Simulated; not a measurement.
**The substitutional impurity Ru_Al in AlH3 (R-3c) at charge +2**

One charge state (+2) of a substitutional impurity in AlH3 (R-3c), run in a cell of 64 host atoms with 1 Al taken out and 1 Ru put in.

Main program and level: unnamed code; plane-wave PAW DFT, PBEsol and r2SCAN; relaxation and single points of a defect supercell at fixed charge in a uniform background.

## (1) Set-up

The cell holds 64 atoms: 15 Al, 48 H and 1 Ru. Its edges and angles: a = 9.317 Å, b = 9.317 Å, c = 9.317 Å, α = 55.6°, β = 55.6°, γ = 55.6°. It derives from AlH3 (space group R-3c). Nearest the centre at fractional (0.500, 0.500, 0.500): Ru58 at 0.00 Å, H56 at 1.72 Å, H23 at 1.72 Å, H28 at 1.72 Å, H43 at 1.72 Å, H13 at 1.72 Å, H38 at 1.72 Å, H27 at 3.09 Å. The cell carries charge +2.

Screening for the image-charge correction: ε∞ = (4.97, 4.97, 5.17), ε0 = (11.61, 11.61, 14.44), computed on the host (DFPT, PBEsol).

The cell's shortest repeat is 8.7 Å.

The total moment is held at 1 μB.

## (2) Relaxation, PBEsol

Each atom starts 0.08 Å or so off its site in a random direction: a symmetric start keeps its symmetry, and would miss off-centre moves and Jahn–Teller distortions. Forces are taken at the zone centre alone. The cell holds 2 electrons fewer than the neutral one, with a uniform background that keeps it neutral on the whole. The electron count is odd, so at least one spin is unpaired; this run locks the moment at 1 μB.

qp2_M1.relax/input.yaml reads:

```yaml
crystal:
  lattice:
    - [4.34545329, 2.50884866, 7.8504545]
    - [-4.34545329, 2.50884866, 7.8504545]
    - [0.0, -5.01769722, 7.85045453]
  atoms:
    - { symbol: Al, position: [0.25, 0.25, 0.25] }
    - { symbol: Al, position: [0.0, 0.0, 0.0] }
    - { symbol: H, position: [0.20120597, 0.375, 0.04879403] }
    - { symbol: H, position: [0.375, 0.04879403, 0.20120597] }
    - { symbol: H, position: [0.45120597, 0.29879403, 0.125] }
    - { symbol: H, position: [0.125, 0.45120597, 0.29879403] }
    - { symbol: H, position: [0.29879403, 0.125, 0.45120597] }
    - { symbol: H, position: [0.04879403, 0.20120597, 0.375] }
    - { symbol: Al, position: [0.25, 0.25, 0.75] }
    - { symbol: Al, position: [0.0, 0.0, 0.5] }
    - { symbol: H, position: [0.20120597, 0.375, 0.54879403] }
    - { symbol: H, position: [0.375, 0.04879403, 0.70120597] }
    - { symbol: H, position: [0.45120597, 0.29879403, 0.625] }
    - { symbol: H, position: [0.125, 0.45120597, 0.79879403] }
    - { symbol: H, position: [0.29879403, 0.125, 0.95120597] }
    - { symbol: H, position: [0.04879403, 0.20120597, 0.875] }
    - { symbol: Al, position: [0.25, 0.75, 0.25] }
    - { symbol: Al, position: [0.0, 0.5, 0.0] }
    - { symbol: H, position: [0.20120597, 0.875, 0.04879403] }
    - { symbol: H, position: [0.375, 0.54879403, 0.20120597] }
    - { symbol: H, position: [0.45120597, 0.79879403, 0.125] }
    - { symbol: H, position: [0.125, 0.95120597, 0.29879403] }
    - { symbol: H, position: [0.29879403, 0.625, 0.45120597] }
    - { symbol: H, position: [0.04879403, 0.70120597, 0.375] }
    - { symbol: Al, position: [0.25, 0.75, 0.75] }
    - { symbol: Al, position: [0.0, 0.5, 0.5] }
    - { symbol: H, position: [0.20120597, 0.875, 0.54879403] }
    - { symbol: H, position: [0.375, 0.54879403, 0.70120597] }
    - { symbol: H, position: [0.45120597, 0.79879403, 0.625] }
    - { symbol: H, position: [0.125, 0.95120597, 0.79879403] }
    - { symbol: H, position: [0.29879403, 0.625, 0.95120597] }
    - { symbol: H, position: [0.04879403, 0.70120597, 0.875] }
    - { symbol: Al, position: [0.75, 0.25, 0.25] }
    - { symbol: Al, position: [0.5, 0.0, 0.0] }
    - { symbol: H, position: [0.70120597, 0.375, 0.04879403] }
    - { symbol: H, position: [0.875, 0.04879403, 0.20120597] }
    - { symbol: H, position: [0.95120597, 0.29879403, 0.125] }
    - { symbol: H, position: [0.625, 0.45120597, 0.29879403] }
    - { symbol: H, position: [0.79879403, 0.125, 0.45120597] }
    - { symbol: H, position: [0.54879403, 0.20120597, 0.375] }
    - { symbol: Al, position: [0.75, 0.25, 0.75] }
    - { symbol: Al, position: [0.5, 0.0, 0.5] }
    - { symbol: H, position: [0.70120597, 0.375, 0.54879403] }
    - { symbol: H, position: [0.875, 0.04879403, 0.70120597] }
    - { symbol: H, position: [0.95120597, 0.29879403, 0.625] }
    - { symbol: H, position: [0.625, 0.45120597, 0.79879403] }
    - { symbol: H, position: [0.79879403, 0.125, 0.95120597] }
    - { symbol: H, position: [0.54879403, 0.20120597, 0.875] }
    - { symbol: Al, position: [0.75, 0.75, 0.25] }
    - { symbol: Al, position: [0.5, 0.5, 0.0] }
    - { symbol: H, position: [0.70120597, 0.875, 0.04879403] }
    - { symbol: H, position: [0.875, 0.54879403, 0.20120597] }
    - { symbol: H, position: [0.95120597, 0.79879403, 0.125] }
    - { symbol: H, position: [0.625, 0.95120597, 0.29879403] }
    - { symbol: H, position: [0.79879403, 0.625, 0.45120597] }
    - { symbol: H, position: [0.54879403, 0.70120597, 0.375] }
    - { symbol: Al, position: [0.75, 0.75, 0.75] }
    - { symbol: Ru, position: [0.5, 0.5, 0.5], spin: 1.0 }
    - { symbol: H, position: [0.70120597, 0.875, 0.54879403] }
    - { symbol: H, position: [0.875, 0.54879403, 0.70120597] }
    - { symbol: H, position: [0.95120597, 0.79879403, 0.625] }
    - { symbol: H, position: [0.625, 0.95120597, 0.79879403] }
    - { symbol: H, position: [0.79879403, 0.625, 0.95120597] }
    - { symbol: H, position: [0.54879403, 0.70120597, 0.875] }
  host:
    repeats: [2, 2, 2]
    atoms:
      - { symbol: Al, position: [0.5, 0.5, 0.5] }
      - { symbol: Al, position: [0.0, 0.0, 0.0] }
      # ... 6 more atoms of the perfect host
total_charge: 2
basis:
  ecutwfc: 420
  xc_grid: 2
hamiltonian:
  xc: pbesol
kpoints:
  mp_grid: { grid: [1, 1, 1] }
magnetization:
  spin_polarized: true
  initial_magnetization: 1
  spin_locking: { lock_magnetization: hard }
scf:
  occupations: { method: fixed }
  max_iter: 100
output:
  forces: true
  charged_corrections:
    epsilon: [4.97, 4.97, 5.17]
    static_epsilon: [11.61, 11.61, 14.44]
    defect_position: [0.5, 0.5, 0.5]
relax:
  f_tol: 0.01
  max_steps: 80
  random_displacement: { amplitude: 0.08, seed: 7918 }
checkpoint:
  write: "../qp2_M1.relax.run"
  compress: false
  write_wavefunctions: true
  write_every: 100000
```

The run is started by

```bash
$ dft run input.yaml --threads 2 --pin off --max-ram 3768MiB --backend cpu --events-out ev --progress --plain --runs-dir out
```

Numbers of over 12 decimals in the logs are rounded to 6 here.

What it wrote:

```text
[... repeated set-up lines and file paths are left out, and long positions are rounded to six places ...]
Engine: dft, aarch64-unknown-linux-gnu
Pseudopotentials: kind: paw
Pseudopotential: Al, paw, valence charge 3, recommended cutoff 420 eV (normal), Al.paw
Pseudopotential: H, paw, valence charge 1, recommended cutoff 420 eV (normal), H.paw
Pseudopotential: Ru, paw, valence charge 16, recommended cutoff 420 eV (normal), Ru.paw
Functional definition: PBEsol
  exchange = pbesol_x
  correlation = pbesol_c
Crystal: 64 atoms, lattice volume = 513.518 Å³
Basis set: ecut = 420 eV, 10017 PW (Γ), exchange–correlation on 128×128×128 points (8 copies of the dense FFT grid, shifted against one another)
Bands: 118, of which v1, the nominal top of the filled ones, is band 54 counted from 1 (53 counted from 0)
Symmetry: 1 space group operations
k-points: 1
Non-local potential: Al, projectors of the file, l = 0: 2, l = 1: 2, l = 2: 1
Non-local potential: H, projectors of the file, l = 0: 2, l = 1: 1
Non-local potential: Ru, projectors of the file, l = 0: 3, l = 1: 2, l = 2: 2, l = 3: 1
PAW form: soft (Blöchl's): semilocal exchange-correlation on the pseudo side does not see the compensation charge
PAW frozen core: Al, regenerated for the run's functional, and the local potential with it (the file was generated under x = pbe(κ = 0.804, μ = 0.219515), c = pbe(β = 0.066725))
PAW frozen core: Ru, regenerated for the run's functional, and the local potential with it (the file was generated under x = pbe(κ = 0.804, μ = 0.219515), c = pbe(β = 0.066725))
PAW one-centre angular grid: Al, 110 points (default); XC on 64 Gauss nodes
PAW one-centre angular grid: H, 110 points (default); XC on 64 Gauss nodes
PAW one-centre angular grid: Ru, 590 points (default); XC on 64 Gauss nodes
Initial density: superposition of atomic densities (chi_scale 0.1, normalization cell, long waves kept (reshape's long-wave potential 0.10 eV rms))
Starting moments: Σ|m| = 1 μB on 1 of 64 sites
Initial wavefunctions: pseudopotential atomic-orbital guess
Functional: x = pbesol(κ = 0.804, μ = 0.123457), c = pbesol(β = 0.046)
SCF iter   1: F=—  HF=-14449.624159 eV  |F-HF|=—  |Δ(HF+E_count)|=         —  Δρ=5.65e-2 (↑5.65e-2 ↓5.35e-2)  dr2=7.22e1  dr2_m=2.92e-1  M=1.000 μB ∫|m|=1.125 μB  β_m=0.30  ethr=3.10e-3  ⟨swp⟩=5.0  Hψ=750  notcnv=0  defer=124
preconditioner: auto → Resta (q_TF=auto, 2.101 Å⁻¹)  ε∞=3.0  [insulator: Δε(μ)=0.035 eV  Ē_g=11.623 eV  n_scr=70 (ndim 8)  ℏωp=16.3 eV  f_vac=0.000  ε∞_Penn≈3.0]
spin=Collinear: Resta preconditioning applied to the charge; magnetization (m = ρ↑ − ρ↓) channel mixes plain (no charge-response kernel on spin).
SCF iter   2: F=—  HF=-14442.703952 eV  |F-HF|=—  |Δ(HF+E_count)|=    6.92e0  Δρ=4.14e-2 (↑3.23e-2 ↓4.14e-2)  dr2=4.28e1  dr2_m=3.87e-1  M=1.000 μB ∫|m|=1.127 μB  β_m=0.29  ethr=3.10e-3  ⟨swp⟩=3.5  Hψ=418  notcnv=0  defer=125
SCF iter   3: F=—  HF=-14438.721509 eV  |F-HF|=—  |Δ(HF+E_count)|=    3.98e0  Δρ=3.25e-2 (↑3.14e-2 ↓3.25e-2)  dr2=2.14e1  dr2_m=1.61e-1  M=1.000 μB ∫|m|=1.204 μB  β_m=0.34  ethr=3.10e-3  ⟨swp⟩=3.0  Hψ=369  notcnv=0  defer=124
SCF iter   4: F=—  HF=-14436.353973 eV  |F-HF|=—  |Δ(HF+E_count)|=    2.37e0  Δρ=1.94e-2 (↑1.68e-2 ↓1.94e-2)  dr2=3.96e0  dr2_m=5.05e-2  M=1.000 μB ∫|m|=1.308 μB  β_m=0.30  ethr=3.10e-3  ⟨swp⟩=2.0  Hψ=364  notcnv=0  defer=123
SCF iter   5: F=—  HF=-14435.793722 eV  |F-HF|=—  |Δ(HF+E_count)|=   5.60e-1  Δρ=1.97e-2 (↑1.25e-2 ↓1.97e-2)  dr2=6.06e0  dr2_m=1.95e-1  M=1.000 μB ∫|m|=1.288 μB  β_m=0.32  ethr=3.10e-3  ⟨swp⟩=1.0  Hψ=184  notcnv=0  defer=122
SCF iter   6: F=—  HF=-14435.503917 eV  |F-HF|=—  |Δ(HF+E_count)|=   2.90e-1  Δρ=1.42e-2 (↑1.13e-2 ↓1.42e-2)  dr2=1.15e0  dr2_m=3.95e-2  M=1.000 μB ∫|m|=1.401 μB  β_m=0.32  ethr=3.10e-3  ⟨swp⟩=1.5  Hψ=117  notcnv=0  defer=124
SCF iter   7: F=—  HF=-14435.286462 eV  |F-HF|=—  |Δ(HF+E_count)|=   2.17e-1  Δρ=8.79e-3 (↑6.75e-3 ↓8.79e-3)  dr2=5.92e-1  dr2_m=3.54e-2  M=1.000 μB ∫|m|=1.461 μB  β_m=0.66  ethr=1.07e-3  ⟨swp⟩=2.0  Hψ=187  notcnv=0  defer=124
SCF iter   8: F=—  HF=-14435.337609 eV  |F-HF|=—  |Δ(HF+E_count)|=   5.11e-2  Δρ=1.35e-2 (↑9.61e-3 ↓1.35e-2)  dr2=2.75e0  dr2_m=1.57e-1  M=1.000 μB ∫|m|=1.782 μB  β_m=0.60  ethr=5.53e-4  ⟨swp⟩=2.5  Hψ=294  notcnv=0  defer=125  recentre
SCF iter   9: F=—  HF=-14435.241173 eV  |F-HF|=—  |Δ(HF+E_count)|=   9.64e-2  Δρ=8.07e-3 (↑3.25e-3 ↓8.07e-3)  dr2=4.70e-1  dr2_m=9.12e-2  M=1.000 μB ∫|m|=1.847 μB  β_m=0.56  ethr=5.53e-4  ⟨swp⟩=1.5  Hψ=187  notcnv=0  defer=124
SCF iter  10: F=—  HF=-14435.314225 eV  |F-HF|=—  |Δ(HF+E_count)|=   7.31e-2  Δρ=7.46e-3 (↑2.92e-3 ↓7.46e-3)  dr2=8.32e-1  dr2_m=4.33e-2  M=1.000 μB ∫|m|=2.169 μB  β_m=0.43  ethr=4.40e-4  ⟨swp⟩=2.0  Hψ=119  notcnv=0  defer=124
SCF iter  11: F=—  HF=-14435.278762 eV  |F-HF|=—  |Δ(HF+E_count)|=   3.55e-2  Δρ=6.26e-3 (↑4.19e-3 ↓6.26e-3)  dr2=5.14e-1  dr2_m=2.93e-2  M=1.000 μB ∫|m|=2.262 μB  β_m=0.53  ethr=4.40e-4  ⟨swp⟩=2.0  Hψ=171  notcnv=0  defer=124
SCF iter  12: F=—  HF=-14435.268967 eV  |F-HF|=—  |Δ(HF+E_count)|=   9.80e-3  Δρ=4.06e-3 (↑1.41e-3 ↓4.06e-3)  dr2=1.37e-1  dr2_m=1.20e-2  M=1.000 μB ∫|m|=2.174 μB  β_m=0.77  ethr=4.40e-4  ⟨swp⟩=1.5  Hψ=186  notcnv=0  defer=120
SCF iter  13: F=—  HF=-14435.264649 eV  |F-HF|=—  |Δ(HF+E_count)|=   4.32e-3  Δρ=2.69e-3 (↑1.81e-3 ↓2.69e-3)  dr2=7.51e-2  dr2_m=5.69e-3  M=1.000 μB ∫|m|=2.290 μB  β_m=0.69  ethr=1.28e-4  ⟨swp⟩=2.0  Hψ=172  notcnv=0  defer=124
SCF iter  14: F=—  HF=-14435.264117 eV  |F-HF|=—  |Δ(HF+E_count)|=   5.32e-4  Δρ=1.86e-3 (↑4.30e-4 ↓1.86e-3)  dr2=1.00e-2  dr2_m=4.20e-3  M=1.000 μB ∫|m|=2.192 μB  β_m=0.61  ethr=7.02e-5  ⟨swp⟩=2.0  Hψ=290  notcnv=0  defer=124
SCF iter  15: F=—  HF=-14435.263885 eV  |F-HF|=—  |Δ(HF+E_count)|=   2.32e-4  Δρ=1.62e-3 (↑5.52e-4 ↓1.62e-3)  dr2=1.71e-2  dr2_m=3.72e-3  M=1.000 μB ∫|m|=2.176 μB  β_m=0.80  ethr=9.36e-6  ⟨swp⟩=2.0  Hψ=173  notcnv=0  defer=125
SCF iter  16: F=—  HF=-14435.265129 eV  |F-HF|=—  |Δ(HF+E_count)|=   1.24e-3  Δρ=1.38e-3 (↑3.75e-4 ↓1.38e-3)  dr2=7.21e-3  dr2_m=2.85e-3  M=1.000 μB ∫|m|=2.191 μB  β_m=0.59  ethr=9.36e-6  ⟨swp⟩=2.5  Hψ=225  notcnv=0  defer=124
SCF iter  17: F=—  HF=-14435.267720 eV  |F-HF|=—  |Δ(HF+E_count)|=   2.59e-3  Δρ=1.58e-3 (↑4.06e-4 ↓1.58e-3)  dr2=8.32e-3  dr2_m=2.95e-3  M=1.000 μB ∫|m|=2.209 μB  β_m=0.28  ethr=6.74e-6  ⟨swp⟩=2.0  Hψ=226  notcnv=0  defer=125
SCF iter  18: F=—  HF=-14435.268627 eV  |F-HF|=—  |Δ(HF+E_count)|=   9.07e-4  Δρ=9.34e-4 (↑4.21e-4 ↓9.34e-4)  dr2=2.49e-3  dr2_m=1.25e-3  M=1.000 μB ∫|m|=2.216 μB  β_m=0.87  ethr=6.74e-6  ⟨swp⟩=2.0  Hψ=226  notcnv=0  defer=124
[...]
relax step  14: F+E_penalty+E_count = -14439.87308865 eV  Δ(F+E_penalty+E_count) = -3.954e-2 eV  max|allowed force component| = 2.192e-1 eV/Å  Δτ_max = 0.1961 Å  (7 SCF iters, dr2 threshold 5.51e-6 eV, accepted)
relax step  15: F+E_penalty+E_count = -14439.90907303 eV  Δ(F+E_penalty+E_count) = -3.598e-2 eV  max|allowed force component| = 2.259e-1 eV/Å  Δτ_max = 0.1953 Å  (6 SCF iters, dr2 threshold 4.80e-5 eV, accepted)
relax step  16: F+E_penalty+E_count = -14439.93187917 eV  Δ(F+E_penalty+E_count) = -2.281e-2 eV  max|allowed force component| = 4.069e-1 eV/Å  Δτ_max = 0.1958 Å  (6 SCF iters, dr2 threshold 5.10e-5 eV, accepted)
relax step  17: F+E_penalty+E_count = -14439.94500005 eV  Δ(F+E_penalty+E_count) = -1.312e-2 eV  max|allowed force component| = 3.006e-1 eV/Å  Δτ_max = 0.1555 Å  (5 SCF iters, dr2 threshold 1.00e-4 eV, accepted)
relax step  18: F+E_penalty+E_count = -14439.94999496 eV  Δ(F+E_penalty+E_count) = -4.995e-3 eV  max|allowed force component| = 1.310e-1 eV/Å  Δτ_max = 0.0365 Å  (5 SCF iters, dr2 threshold 4.93e-5 eV, accepted)
relax step  19: F+E_penalty+E_count = -14439.95467940 eV  Δ(F+E_penalty+E_count) = -4.684e-3 eV  max|allowed force component| = 3.690e-2 eV/Å  Δτ_max = 0.0355 Å  (6 SCF iters, dr2 threshold 3.26e-6 eV, accepted)
relax step  20: F+E_penalty+E_count = -14439.95581075 eV  Δ(F+E_penalty+E_count) = -1.131e-3 eV  max|allowed force component| = 3.198e-2 eV/Å  Δτ_max = 0.0301 Å  (6 SCF iters, dr2 threshold 1.08e-7 eV, accepted)
relax step  21: F+E_penalty+E_count = -14439.95668927 eV  Δ(F+E_penalty+E_count) = -8.785e-4 eV  max|allowed force component| = 2.672e-2 eV/Å  Δτ_max = 0.0284 Å  (7 SCF iters, accepted)
relax step  22: F+E_penalty+E_count = -14439.95725470 eV  Δ(F+E_penalty+E_count) = -5.654e-4 eV  max|allowed force component| = 2.489e-2 eV/Å  Δτ_max = 0.0306 Å  (6 SCF iters, dr2 threshold 4.99e-7 eV, accepted)
relax step  23: F+E_penalty+E_count = -14439.95746564 eV  Δ(F+E_penalty+E_count) = -2.109e-4 eV  max|allowed force component| = 1.591e-2 eV/Å  Δτ_max = 0.0232 Å  (6 SCF iters, dr2 threshold 4.33e-7 eV, accepted)
relax step  24: F+E_penalty+E_count = -14439.95754345 eV  Δ(F+E_penalty+E_count) = -7.781e-5 eV  max|allowed force component| = 5.524e-3 eV/Å  Δτ_max = 0.0061 Å  (6 SCF iters, dr2 threshold 1.03e-7 eV, accepted)
iter 1 solved again at ethr=5.06e-12 eV; its pass at ethr=3.10e-3 eV (dr2=5.42e-9 eV) is discarded
SCF iter   1: F=—  HF=-14439.957543 eV  |F-HF|=—  |Δ(HF+E_count)|=         —  Δρ=6.43e-7 (↑6.43e-7 ↓6.22e-7)  dr2=5.43e-9  dr2_m=2.70e-10  M=1.000 μB ∫|m|=1.075 μB  β_m=0.30  ethr=5.06e-12  ⟨swp⟩=1.0  Hψ=574  notcnv=0  defer=112
SCF iter   2: F=-14439.957543 eV  HF=-14439.957543 eV  |F-HF|=1.86e-9  |Δ(HF+E_count)|=   1.27e-9  Δρ=4.71e-7 (↑4.71e-7 ↓4.61e-7)  dr2=3.08e-9  dr2_m=1.66e-10  M=1.000 μB ∫|m|=1.075 μB  ethr=5.06e-12  ⟨swp⟩=2.0  Hψ=348  notcnv=0
SCF 25 converged in 2 iterations: F = -14439.957543 eV  dr2 = 3.08e-9
relax step  25: F+E_penalty+E_count = -14439.95754345 eV  Δ(F+E_penalty+E_count) = -3.856e-10 eV  max|allowed force component| = 5.525e-3 eV/Å  Δτ_max = 0.0000 Å  (2 SCF iters, accepted)
NSCF: frozen V_eff on 1 k-points
the band table was solved once a step of the walk had ended and its energy, with any forces and stress, was formed, with the checks that follow a solve (1549 applications of the Hamiltonian). They found nothing against the state; [...]
SCF converged after 2 iterations
Magnetization: 1.0000 μB (54.0000 up, 53.0000 down)
Absolute magnetization: 1.0774 μB (∫|ρ↑−ρ↓|, with the PAW one-centre terms)
Spin contamination: 0.0016 ħ² per cell (⟨S²⟩ above its minimum at these occupations)
Per-site moments (μB) at R_I (Å): [(0.000925266, 0.708591), (0.000715325, 0.690989), (0.011558, 0.715681), [... 61 left out ...]
Free energy (F): -14439.957543 eV
Harris-Foulkes:  -14439.957543 eV  (|F-HF|=1.86e-9)
Internal energy: -14439.957543 eV  (E = F + TS)
E sigma→0 (E₀):  -14439.957543 eV
Fermi energy:    3.465633 (↑ 3.465633, ↓ 1.826527) eV
--- Per-component energies (eV) ---
  E_band       = -503.390875
  E_kinetic    = 1509.054068
  E_local      = -4161.017111  (includes V_loc(G=0)·N_el)
  E_nonlocal   = 551.825451
  E_hartree    = 1555.150192
  E_xc         = -1189.971068
  E_vxc        = -1210.847012  (∫ρ·V_xc dr)
  E_paw        = -10240.363546  (= ΣΔE_a)
  E_vpaw       = -302.647287  (= ΣTr[D̂ρ^β])
  E_aug_tail   = -0.059161  (compensation charges beyond the density's cutoff)
  E_ewald      = -2465.116750
  E_core_change = 0.540381  (= ΣΔE_core)
  E_smearing   = -0.000000  (= −TS)
  E_closure    = -0.000000  (closes the sum)
  E_deformation_potential = 21.978633  (in the stress; not in F)
  Σ components = -14439.957543   (vs F -14439.957543, Δ=0.00e0)
--- Forces (eV/Å), atoms counted from 1 ---
  atom   1  Al     0.00117893    -0.00098094    -0.00029256
  atom   2  Al    -0.00024283     0.00306421     0.00335066
  [... 10 atoms left out ...]
  atom  13  H      0.00000979    -0.00216796     0.00097333
  [... 9 atoms left out ...]
  atom  23  H     -0.00031408    -0.00190653     0.00117117
  [... 3 atoms left out ...]
  atom  27  H      0.00061187    -0.00104646     0.00004112
  atom  28  H      0.00022272     0.00328055    -0.00063352
  [... 9 atoms left out ...]
  atom  38  H      0.00167408     0.00135050    -0.00116015
  [... 4 atoms left out ...]
  atom  43  H      0.00076195     0.00247892    -0.00263384
  [... 4 atoms left out ...]
  atom  48  H      0.00136487    -0.00117055     0.00051707
  [... 3 atoms left out ...]
  atom  52  H     -0.00007583    -0.00127395     0.00012815
  [... 3 atoms left out ...]
  atom  56  H      0.00009033    -0.00341387     0.00097656
  [... 1 atom left out ...]
  atom  58  Ru    -0.00552511     0.00295843    -0.00204376
  [... 6 atoms left out ...]
  max |Σ_I F_I| component: 9.79e-6 eV/Å
--- Charged-cell corrections in eV (Makov–Payne, q = +2.000 e, ε = [11.610, 11.610, 14.440]) ---
  F (periodic)     = -14439.957543  (uncorrected; the corrections below are reported, never added to it)
  E_corr1          = +0.831933  (monopole, q²α_M/2ε̄L, of the cell on which ε is isotropic)
  F Makov-Payne    = -14439.125610  (F + E_corr1; no measured alignment; for a localised charge, not one spread in a band: unchecked)
  no potential alignment in this run, which stands beside a crystal: run the host's input off dft write-host-input, and read the two finished runs by dft place-levels (neither reads a slab, a wire or a sheet, whose cell leaves a vacuum)
--- Band table (eV) ---
  k-point 0 ↑: bands = ["-69.7542", "-40.0111", "-39.7935", "-39.7394", [... 110 left out ...] "13.2755", "13.3830", "13.5518", "13.6303"]
  k-point 0 ↓: bands = ["-69.4376", "-39.6327", "-39.5595", "-39.3656", [... 110 left out ...] "13.2987", "13.4330", "13.5847", "13.6708"]
--- Relaxed structure (25 steps of the walk, 25 accepted, 0 SCFs on fresh bases) ---
  F+E_penalty+E_count = -14439.95754345 eV   max|allowed force component| = 5.525e-3 eV/Å
  atoms:
    - { symbol: Al, position: [0.246282, 0.255349, 0.249583] }
    - { symbol: Al, position: [-0.029009, 0.018521, 0.008267] }
    [... 10 atoms left out ...]
    - { symbol: H, position: [0.488728, 0.301703, 0.548164] }
    [... 9 atoms left out ...]
    - { symbol: H, position: [0.419036, 0.538721, 0.514986] }
    [... 3 atoms left out ...]
    - { symbol: H, position: [0.203833, 0.874122, 0.553035] }
    - { symbol: H, position: [0.543356, 0.321416, 0.678779] }
    [... 9 atoms left out ...]
    - { symbol: H, position: [0.574548, 0.497145, 0.268856] }
    [... 4 atoms left out ...]
    - { symbol: H, position: [0.761122, 0.410017, 0.518346] }
    [... 4 atoms left out ...]
    - { symbol: H, position: [0.538484, 0.195040, 0.915297] }
    [... 3 atoms left out ...]
    - { symbol: H, position: [0.890381, 0.532250, 0.205611] }
    [... 3 atoms left out ...]
    - { symbol: H, position: [0.557956, 0.632225, 0.409796] }
    [... 1 atom left out ...]
    - { symbol: Ru, position: [0.631521, 0.407380, 0.452640] }
    [... 6 atoms left out ...]
```

Elapsed: 2.7 min, on 2 threads of Arm Neoverse V2, shared host; peak memory 0.74 GiB.

Step by step (22 of 25):

```tsv
step	energy less that of the first step (eV)	largest force component (eV/Å)
1	0.0000	1.6416
2	-1.3104	0.5461
3	-1.7460	1.0763
4	-2.1775	1.0421
6	-3.3279	0.9184
7	-3.8520	0.5052
8	-4.2299	0.7274
9	-4.4155	0.5619
10	-4.4822	0.1066
11	-4.5138	0.1297
12	-4.5320	0.0890
14	-4.6031	0.2192
15	-4.6391	0.2259
16	-4.6619	0.4069
17	-4.6750	0.3006
18	-4.6800	0.1310
19	-4.6847	0.0369
20	-4.6858	0.0320
22	-4.6873	0.0249
23	-4.6875	0.0159
24	-4.6876	0.0055
25	-4.6876	0.0055
```

The atoms that moved most (Å, from the sites as typed, ahead of the random displacement, the mean shift of all atoms taken out):

```tsv
atom	dx	dy	dz	length
H28	1.728	-0.035	-0.633	1.841
H23	0.906	-0.235	0.774	1.214
Ru58	0.982	0.335	-0.060	1.040
H43	0.117	0.391	0.513	0.656
H13	0.159	0.487	-0.279	0.583
H56	0.348	-0.325	-0.190	0.512
H38	-0.411	0.139	-0.264	0.507
H39	-0.340	0.021	0.229	0.411
```

The largest force component ends at 0.0055 eV/Å, within the tolerance of 0.01 eV/Å. The energy fell by 4.69 eV, counted from the randomly displaced start.

Neighbours of Ru58 at the end:

```tsv
atom	distance (Å)
H23	1.588
H28	1.624
H13	1.638
H43	1.649
H56	1.661
H38	1.679
H39	1.768
H52	2.518
Al33	2.546
```

[end of part 1 of 2]

[Logs are printed without paths, hosts, clocks, repeated set-up lines and the standing remarks that a program may print on its own settings, such as how far it seeks lower states.]

[Hosts, paths, dates, database ids (printed as entryN), source tags and the programs' standing remarks are cut or masked in the printed files.]

[A defect's name tells the site on which it was built; relaxed atoms can leave that site.]

[For some hosts the program warned that the k-mesh of the response run may be too coarse for force constants and the static dielectric constant; such warnings are not shown here.]
